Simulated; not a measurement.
**SnS2 (model structure): accuracy against cost in an optics calculation**

Which mesh, basis and number of bands does the spectrum of SnS2 (model structure) need?

Main program and level: unnamed code; DFT, PBE, plane-wave PAW, default files, scalar-relativistic, independent-particle optical response without local fields.

In doubt: the program warns that the response may not be converged on this k-mesh (in some of the runs), which bears on dielectric and field responses.

## (1) Set-up

The cell holds 3 atoms: 1 Sn and 2 S. Its edges and angles: a = 3.668 Å, b = 3.668 Å, c = 29.711 Å, α = 90.0°, β = 90.0°, γ = 90.0°. All Ge replaced by Sn in a single layer of GeS2. Vacuum lies along c. The height across the vacuum is the one that the program set for its solve, not the one typed.

## (2) Relaxation

Spectra hang on bond lengths, so the cell is first brought to its minimum.

Input file input.yaml:

```yaml
crystal:
  lattice:
    - [3.66805766, 0.0, 0.0]
    - [0.0, 3.66805766, 0.0]
    - [0.0, 0.0, 18.80997154]
  atoms:
    - { symbol: Sn, position: [0.0, 0.5, 0.5] }
    - { symbol: S, position: [0.0, 0.0, 0.57856416] }
    - { symbol: S, position: [0.5, 0.5, 0.42143584] }
  periodic: [true, true, false]
kpoints:
  mp_grid: { grid: [6, 6, 1] }
scf:
  occupations: { method: fermi_dirac, width: 0.05 }
hamiltonian:
  xc: pbe
  pseudopotentials: { kind: paw }
output:
  forces: true
  stress: true
relax:
  f_tol: 0.02
  max_steps: 50
  cell: {}
```

Run with:

```sh
$ dft run input.yaml --threads 4 --pin off --max-ram 8192MiB --backend cpu --events-out ev --progress --plain --runs-dir out
```

Numbers of over 12 decimals in the logs are rounded to 6 here.

The log of the run:

```text
[...]
--- Relaxed structure (4 steps of the walk, 4 accepted, 1 SCFs on fresh bases) ---
  F+E_penalty+E_count = -7829.22530515 eV   max|allowed force component| = 3.790e-3 eV/Å   (the final SCF, on the basis selected at the relaxed cell)
  cell:  # Å, volume = 425.4664 Å³
    - [3.784189, 0, 0]
    - [0, 3.784189, 0.0]
    - [0, 0.0, 29.711158]
  atoms:
    - { symbol: Sn, position: [0, 0.500000, 0.316547] }
    - { symbol: S, position: [0, 0, 0.368333] }
    - { symbol: S, position: [0.500000, 0.500000, 0.264762] }
[key lines of the parts left out:]
SCF converged after 6 iterations
Free energy (F): -7829.225305 eV
Fermi energy:    -5.374577 eV
P = ½ c Tr σ = 0.0361 N/m
```

The job ended after 6.7 s (4 threads of Intel Xeon Platinum 8559C (Emerald Rapids), shared host; peak memory 0.66 GiB; 24 s of CPU time).

The relaxation ends with a largest force component of 0.0038 eV/Å.

## (3) Ground state and bands

The self-consistent density comes first; it also tells whether there is a gap, which decides the occupations and the need for a Drude term.

Input file input.yaml:

```yaml
crystal:
  lattice:
    - [3.7841893878, 0.0, 0.0]
    - [0.0, 3.7841893878, 0.0]
    - [0.0, 0.0, 18.08]
  atoms:
    - { symbol: Sn, position: [0.0, 0.5, 0.5] }
    - { symbol: S, position: [0.0, 0.0, 0.5850997522] }
    - { symbol: S, position: [0.5, 0.5, 0.4149002478] }
kpoints:
  mp_grid: { grid: [6, 6, 1] }
  band_path:
    path: [[0.5, 0.5, 0.0], [0.0, 0.0, 0.0], [0.0, 0.5, 0.0], [0.5, 0.5, 0.0]]
    npoints: 16
scf:
  occupations: { method: fermi_dirac, width: 0.05 }
  n_extra_bands: 7
hamiltonian:
  xc: pbe
  pseudopotentials: { kind: paw }
output:
  forces: true
  stress: true
  populations: true
  write_bands: true
```

The log of the run:

```text
[...]
Crystal: 3 atoms, lattice volume = 258.907 Å³
Basis set: ecut = 420 eV, 5013 PW (Γ), exchange–correlation on 54×54×250 points (8 copies of the dense FFT grid, shifted against one another)
Bands: 20, of which v1, the nominal top of the filled ones, is band 13 counted from 1 (12 counted from 0)
[...]
k-points: 10 of 36
[...]
SCF 1 converged in 6 iterations: F = -7829.225302 eV  dr2 = 7.02e-8
[...]
SCF converged after 6 iterations
Free energy (F): -7829.225302 eV
[...]
Fermi energy:    -1.955204 eV
[...]
```

Elapsed: 2.6 s, on 4 threads; peak memory 0.57 GiB; 9.6 s of CPU time.

There is a gap, 1.43 eV on the path, so no carriers' term is needed.

## (4) Spectrum

With the density converged, the vertical transitions are summed over the zone.

input.yaml, the sections that differ from step 3:

```yaml
kpoints:
  mp_grid: { grid: [6, 6, 1] }
scf:
  occupations: { method: fixed }
output:
  optics:
    e_range: [0, 15]
    de: 0.05
    sigma: 0.15
    nscf_kmesh: { grid: [14, 14, 1] }
    bands: { spectra_wanted_up_to: 15 }
# crystal, hamiltonian: as in step 3
```

The log of the run:

```text
[...]
Crystal: 3 atoms, lattice volume = 258.907 Å³
Basis set: ecut = 420 eV, 5013 PW (Γ)
Bands: 17, of which v1, the nominal top of the filled ones, is band 13 counted from 1 (12 counted from 0)
[...]
k-points: 10 of 36
[...]
SCF 1 converged in 9 iterations: F = -7829.225365 eV  dr2 = 4.63e-13
[...]
SCF converged after 9 iterations
Free energy (F): -7829.225365 eV
[...]
Fermi energy:    -2.696598 eV
[...]
(head of the table of spectra)
# eps_inf(xx yy zz) = 2.747752 2.747752 2.632673
# eps_inf_bands = all
# eps_inf_summed_bands(xx yy zz) = 2.726341 2.726341 2.611685
# eps_inf_completed(xx yy zz) = 2.747752 2.747752 2.632673
# k_sum = mesh_cells
# eps2_relative_error = 0.0007
# eps_inf_relative_error = 0.0040
# f_sum_n_eff(xx yy zz) = 16.046837 16.046837 16.146830 of n_electrons = 26.000000
# f_sum_n_eff_momentum_only(xx yy zz) = 17.416656 17.416656 17.574053
# n_bands = 62
# n_bands_set_by = photon_energy
# valid_up_to_ev = 20.151856
# evaluated_top_ev = 44.100000
# all_electron_strengths = true
# band_completion = completed
# lanczos_steps = 6
# wanted_up_to_ev = 15.000000
# change_inside_cells = 0.0001 (estimated)
```

Elapsed: 21 s, on 4 threads; peak memory 1.1 GiB; 79 s of CPU time.

The absorbance of the free sheet, E ∥ x or y has structure finer than the step of the table below, so its rows give means over 0.5 eV, whole bins alone (the curve runs from 0 to 15 eV). Peaks (eV: height): 4.05: 14.9, 4.90: 16.1, 5.55: 12.2, 6.60: 13.1, 8.00: 13.8, 9.20: 11.3, 10.90: 10.1.

Table of absorbance of the free sheet, E ∥ x or y by photon energy; means over each step:

```csv
photon energy (eV),"absorbance of the free sheet, E ∥ x or y (%)"
1.0,0
1.5,0.141
2.0,1.20
2.5,0.432
3.0,0.665
3.5,1.63
4.0,11.9
4.5,7.92
5.0,13.2
5.5,11.1
6.0,6.19
6.5,11.0
7.0,10.2
7.5,11.2
8.0,12.9
8.5,8.98
9.0,9.39
9.5,7.95
10.0,5.99
10.5,6.80
11.0,9.22
11.5,6.09
12.0,3.88
12.5,2.97
13.0,2.95
13.5,3.05
14.0,3.02
14.5,2.69
```

## (5) K-mesh of the sum at mesh points

A plain sum over mesh points converges slowly, because sharp features of the joint density of states are sampled at few places.

Edit input.yaml of step 4 so:

```diff
@@ -21,3 +21,4 @@
     sigma: 0.15
-    nscf_kmesh: { grid: [14, 14, 1] }
+    nscf_kmesh: { grid: [6, 6, 1] }
+    kdotp_interpolation: "off"
     bands: { spectra_wanted_up_to: 15 }
```

The other runs of the series differ from it in this setting alone.

| k-mesh of the sum at mesh points | static polarisability along x (Å) | against the last (%) | curve against the last (%) | time | memory (GiB) |
| --- | --- | --- | --- | --- | --- |
| 6×6×1 | 2.678 | +6.48 | 26.9 | 5.2 s | 0.69 |
| 8×8×1 | 2.562 | +1.89 | 20.7 | 6.6 s | 0.72 |
| 10×10×1 | 2.528 | +0.54 | 17.2 | 8.2 s | 0.75 |
| 14×14×1 | 2.516 | +0.04 | 9.3 | 15 s | 0.84 |
| 19×19×1 | 2.515 | +0.00 | 5.9 | 21 s | 1.1 |
| 26×26×1 | 2.515 | +0.00 | 0.0 | 32 s | 1.6 |

The curve's departure is the area between Im ε of a run and of the last, over the area under the last, as far as both reach. Times are for 4 threads of Intel Xeon Platinum 8559C (Emerald Rapids), shared host.

The absorbance of the free sheet has structure finer than the step of the table below, so its rows give means over 0.5 eV, whole bins alone (the curve runs from 0 to 15 eV). Peaks (eV: height): 6×6×1 3.95: 20.2, 4.90: 15.5, 5.55: 13.6, 6.65: 16.4, 7.90: 14.3, 9.15: 11.7, 9.70: 11.5; 14×14×1 4.05: 13.9, 4.40: 12.0, 4.90: 14.7, 6.50: 12.8, 8.05: 13.9, 9.20: 11.7, 10.85: 10.6; 26×26×1 4.10: 15.0, 4.90: 17.0, 5.60: 11.8, 6.60: 13.0, 8.00: 14.1, 9.15: 11.2, 10.90: 10.2.

The runs together. Table of absorbance of the free sheet by photon energy; means over each step:

```
photon energy (eV)  6×6×1 (%)  14×14×1 (%)  26×26×1 (%)
               1.0          0            0            0
               1.5      0.441        0.159        0.141
               2.0       1.41         1.17         1.20
               2.5      0.144        0.429        0.438
               3.0      0.937        0.681        0.662
               3.5       2.60         1.85         1.63
               4.0       15.1         11.0         12.0
               4.5       4.00         9.03         7.77
               5.0       11.9         12.9         13.2
               5.5       12.6         11.1         11.2
               6.0       5.11         6.00         6.16
               6.5       11.4         11.1         11.1
               7.0       10.9         10.2         10.2
               7.5       10.3         11.3         11.1
               8.0       12.6         12.6         12.9
               8.5       8.37         9.24         9.03
               9.0       9.31         9.15         9.31
               9.5       9.10         8.07         7.98
              10.0       7.25         5.91         6.03
              10.5       6.30         6.75         6.75
              11.0       7.65         9.27         9.21
              11.5       6.25         6.09         6.10
              12.0       4.24         3.85         3.88
              12.5       2.87         3.07         2.97
              13.0       3.03         2.90         2.94
              13.5       3.19         3.05         3.05
              14.0       3.04         3.05         3.02
              14.5       2.89         2.69         2.70
```

From 10×10×1 on, the result stays within 1 % of the last run, at 25 % of its time. The curve still moves by 6 % between the last two runs.

## (6) K-mesh with k·p interpolation

Interpolation inside the mesh's cells should converge on much coarser meshes.

Edit input.yaml of step 5 so:

```diff
@@ -22,3 +22,2 @@
     nscf_kmesh: { grid: [6, 6, 1] }
-    kdotp_interpolation: "off"
     bands: { spectra_wanted_up_to: 15 }
```

The other runs of the series differ from it in this setting alone.

```
k-mesh with k·p interpolation  static polarisability along x (Å)  against the last (%)  main peak (eV)  curve against the last (%)   time  memory (GiB)
                        6×6×1                              2.514                 -0.02            4.91                         0.1  8.5 s          0.87
                        8×8×1                              2.514                 -0.01            4.91                         0.1   12 s          0.93
                      10×10×1                              2.514                 -0.01            4.91                         0.1   14 s          0.97
                      14×14×1                              2.515                 -0.00            4.91                         0.1   21 s           1.1
                      20×20×1                              2.515                 +0.00            4.91                         0.0   31 s           1.4
```

Times are for 4 threads of Intel Xeon Platinum 8559C (Emerald Rapids), shared host.

The absorbance of the free sheet has structure finer than the step of the table below, so its rows give means over 0.5 eV, whole bins alone (the curve runs from 0 to 15 eV). Peaks (eV: height): 6×6×1 4.05: 14.9, 4.90: 16.1, 5.55: 12.2, 6.60: 13.1, 8.00: 13.8, 9.20: 11.3, 10.90: 10.1; 10×10×1 4.05: 14.9, 4.90: 16.1, 5.55: 12.2, 6.60: 13.1, 8.00: 13.8, 9.20: 11.3, 10.90: 10.1; 20×20×1 4.05: 14.9, 4.90: 16.1, 5.55: 12.2, 6.60: 13.1, 8.00: 13.8, 9.20: 11.3, 10.90: 10.1.

The runs together. The absorbance of the free sheet by photon energy; means over each step:

```
photon energy (eV)  6×6×1 (%)  10×10×1 (%)  20×20×1 (%)
               1.0          0            0            0
               1.5      0.140        0.141        0.140
               2.0       1.20         1.20         1.20
               2.5      0.433        0.432        0.434
               3.0      0.665        0.665        0.666
               3.5       1.63         1.64         1.63
               4.0       11.9         11.9         11.9
               4.5       7.92         7.92         7.93
               5.0       13.2         13.2         13.2
               5.5       11.1         11.1         11.1
               6.0       6.20         6.19         6.20
               6.5       11.0         11.0         11.0
               7.0       10.2         10.2         10.2
               7.5       11.2         11.2         11.2
               8.0       12.9         12.9         12.9
               8.5       8.98         8.99         8.99
               9.0       9.39         9.38         9.39
               9.5       7.95         7.95         7.94
              10.0       5.99         5.99         5.99
              10.5       6.80         6.80         6.80
              11.0       9.21         9.22         9.22
              11.5       6.08         6.09         6.09
              12.0       3.88         3.88         3.88
              12.5       2.97         2.97         2.97
              13.0       2.95         2.95         2.95
              13.5       3.05         3.05         3.05
              14.0       3.02         3.02         3.02
              14.5       2.69         2.69         2.69
```

Even the cheapest run, 6×6×1, lies within 1 % of the last. The whole curve is within 5 % from 6×6×1 on.

## (7) Number of bands

Each empty band adds transitions at higher energy and a little to the static response.

Edit input.yaml of step 6 so:

```diff
@@ -21,3 +21,3 @@
     sigma: 0.15
-    nscf_kmesh: { grid: [6, 6, 1] }
-    bands: { spectra_wanted_up_to: 15 }
+    nscf_kmesh: { grid: [14, 14, 1] }
+    bands: { spectra_wanted_up_to: 6 }
```

The other runs of the series differ from it in this setting alone.

```csv
number of bands,polarisability from the summed bands alone (angstrom),against the last (%),main peak (eV),time,memory (GiB)
24 bands,2.348,-6.50,4.91,13 s,0.8
39 bands,2.465,-1.85,4.91,15 s,0.89
62 bands,2.484,-1.08,4.91,21 s,1.1
124 bands,2.502,-0.37,4.91,38 s,1.5
221 bands,2.511,+0.00,4.91,80 s,2.3
```

Times are for 4 threads of Intel Xeon Platinum 8559C (Emerald Rapids), shared host.

The absorbance of the free sheet, 24 bands = 62 bands = 221 bands has structure finer than the step of the table below, so its rows give means over 0.2 eV, whole bins alone (the curve runs from 0 to 6.8 eV). Peaks (eV: height): 4.05: 14.9, 4.90: 16.1, 5.55: 12.2, 6.60: 13.1.

The runs together. Table of absorbance of the free sheet, 24 bands = 62 bands = 221 bands by photon energy; means over each step:

```csv
photon energy (eV),"absorbance of the free sheet, 24 bands = 62 bands = 221 bands (%)"
1.2,0
1.4,0.00551
1.6,0.195
1.8,0.935
2.0,1.46
2.2,0.938
2.4,0.486
2.6,0.341
2.8,0.361
3.0,0.629
3.2,1.02
3.4,1.02
3.6,1.75
3.8,7.33
4.0,13.9
4.2,12.1
4.4,7.37
4.6,7.25
4.8,13.6
5.0,14.4
5.2,10.2
5.4,11.0
5.6,11.8
5.8,8.28
6.0,5.29
6.2,6.28
6.4,10.1
6.6,12.7
```

From 124 bands on, the result stays within 1 % of the last run, at 47 % of its time. With the program's estimate for the higher bands added, the runs give 2.514 to 2.515, so the estimate removes most of this error.

## (8) Basis size

The basis has to describe filled and empty states alike.

Edit input.yaml of step 7 so:

```diff
@@ -16,2 +16,4 @@
   pseudopotentials: { kind: paw }
+basis:
+  ecutwfc: 230.0
 output:
@@ -22,2 +24,2 @@
     nscf_kmesh: { grid: [14, 14, 1] }
-    bands: { spectra_wanted_up_to: 6 }
+    bands: { spectra_wanted_up_to: 15 }
```

The other runs of the series differ from it in this setting alone.

| basis size | static polarisability along x (Å) | against the last (%) | main peak (eV) | curve against the last (%) | time | memory (GiB) |
| --- | --- | --- | --- | --- | --- | --- |
| 230 eV | 2.51 | -0.18 | 4.89 | 3.4 | 9.3 s | 0.81 |
| 290 eV | 2.51 | -0.18 | 4.91 | 0.7 | 13 s | 0.88 |
| 360 eV | 2.514 | -0.03 | 4.91 | 0.2 | 17 s | 0.99 |
| 420 eV | 2.515 | -0.00 | 4.91 | 0.2 | 21 s | 1.1 |
| 520 eV | 2.515 | -0.00 | 4.91 | 0.0 | 26 s | 1.3 |
| 670 eV | 2.515 | +0.00 | 4.91 | 0.0 | 39 s | 1.5 |

Times are for 4 threads of Intel Xeon Platinum 8559C (Emerald Rapids), shared host.

Even the cheapest run, 230 eV, lies within 1 % of the last. The whole curve is within 5 % from 230 eV on.

## (9) K-mesh of the static perturbation run

This series holds local fields and the functional's kernel, unlike the sums above. Perturbation theory needs no empty bands, but the field response converges with the mesh more slowly than the energy.

Input file input.yaml:

```yaml
crystal:
  lattice:
    - [3.7841893878, 0.0, 0.0]
    - [0.0, 3.7841893878, 0.0]
    - [0.0, 0.0, 18.08]
  atoms:
    - { symbol: Sn, position: [0.0, 0.5, 0.5] }
    - { symbol: S, position: [0.0, 0.0, 0.5850997522] }
    - { symbol: S, position: [0.5, 0.5, 0.4149002478] }
  periodic: [true, true, false]
kpoints:
  mp_grid: { grid: [4, 4, 1] }
scf:
  occupations: { method: fixed }
hamiltonian:
  xc: pbe
  pseudopotentials: { kind: paw }
dielectric:
  field_mesh: kpoints
```

The other runs of the series differ from it in this setting alone.

```csv
k-mesh of the static perturbation run,static polarisability along x (Å),against the last (%),time,memory (GiB)
4×4×1,2.068,-7.61,11 s,0.89
5×5×1,2.144,-4.23,15 s,0.93
7×7×1,2.212,-1.22,27 s,1.2
10×10×1,2.239,+0.00,50 s,1.8
```

Times are for 4 threads of Intel Xeon Platinum 8559C (Emerald Rapids), shared host.

The last two runs still differ by 1.2 %, so the k-mesh of the static perturbation run isn't converged to 1 % within this series.

## (10) What came out

```json
{
  "k-mesh of the sum at mesh points": "10×10×1 (2.528 Å, 8.2 s)",
  "k-mesh with k·p interpolation": "6×6×1 (2.514 Å, 8.5 s)",
  "number of bands": "124 bands (2.502 angstrom, 38 s)",
  "basis size": "230 eV (2.510 Å, 9.3 s)",
  "k-mesh of the static perturbation run": "not converged (2.239 Å, 50 s)"
}
```

Settings that hold the static response within 1 %: number of bands (summed bands alone): 124 bands; k-mesh of the sum at mesh points: 10×10×1; basis size: 230 eV; k-mesh with k·p interpolation: 6×6×1. Not converged here: k-mesh of the static perturbation run. The static response is most sensitive to the k-mesh of the static perturbation run, where the cheapest run is off by 7.6 %. For the whole curve within 5 %: k-mesh with k·p interpolation: 6×6×1; basis size: 230 eV. Converging each setting alone doesn't prove that they hold together. Convergence concerns the numerics only. In the base spectrum excitons and phonon-assisted transitions are missing, and so are local fields; PBE gaps are as a rule too small, which pulls the onset down and the polarisability up. In the base run ε includes the program's bounded estimate of what the bands above those summed add. Spin-orbit coupling is left out although heavy atoms are present. In the base run the cell is 18.1 Å high, and the in-plane polarisability is (ε − 1) times that height over 4π; a run in another cell uses its own height.

[Logs are printed without paths, hosts, clocks, repeated set-up lines and the standing remarks that a program may print on its own settings, such as how far it seeks lower states.]

[Hosts, paths, dates, database ids (printed as entryN), source tags and the programs' standing remarks are cut or masked in the printed files.]
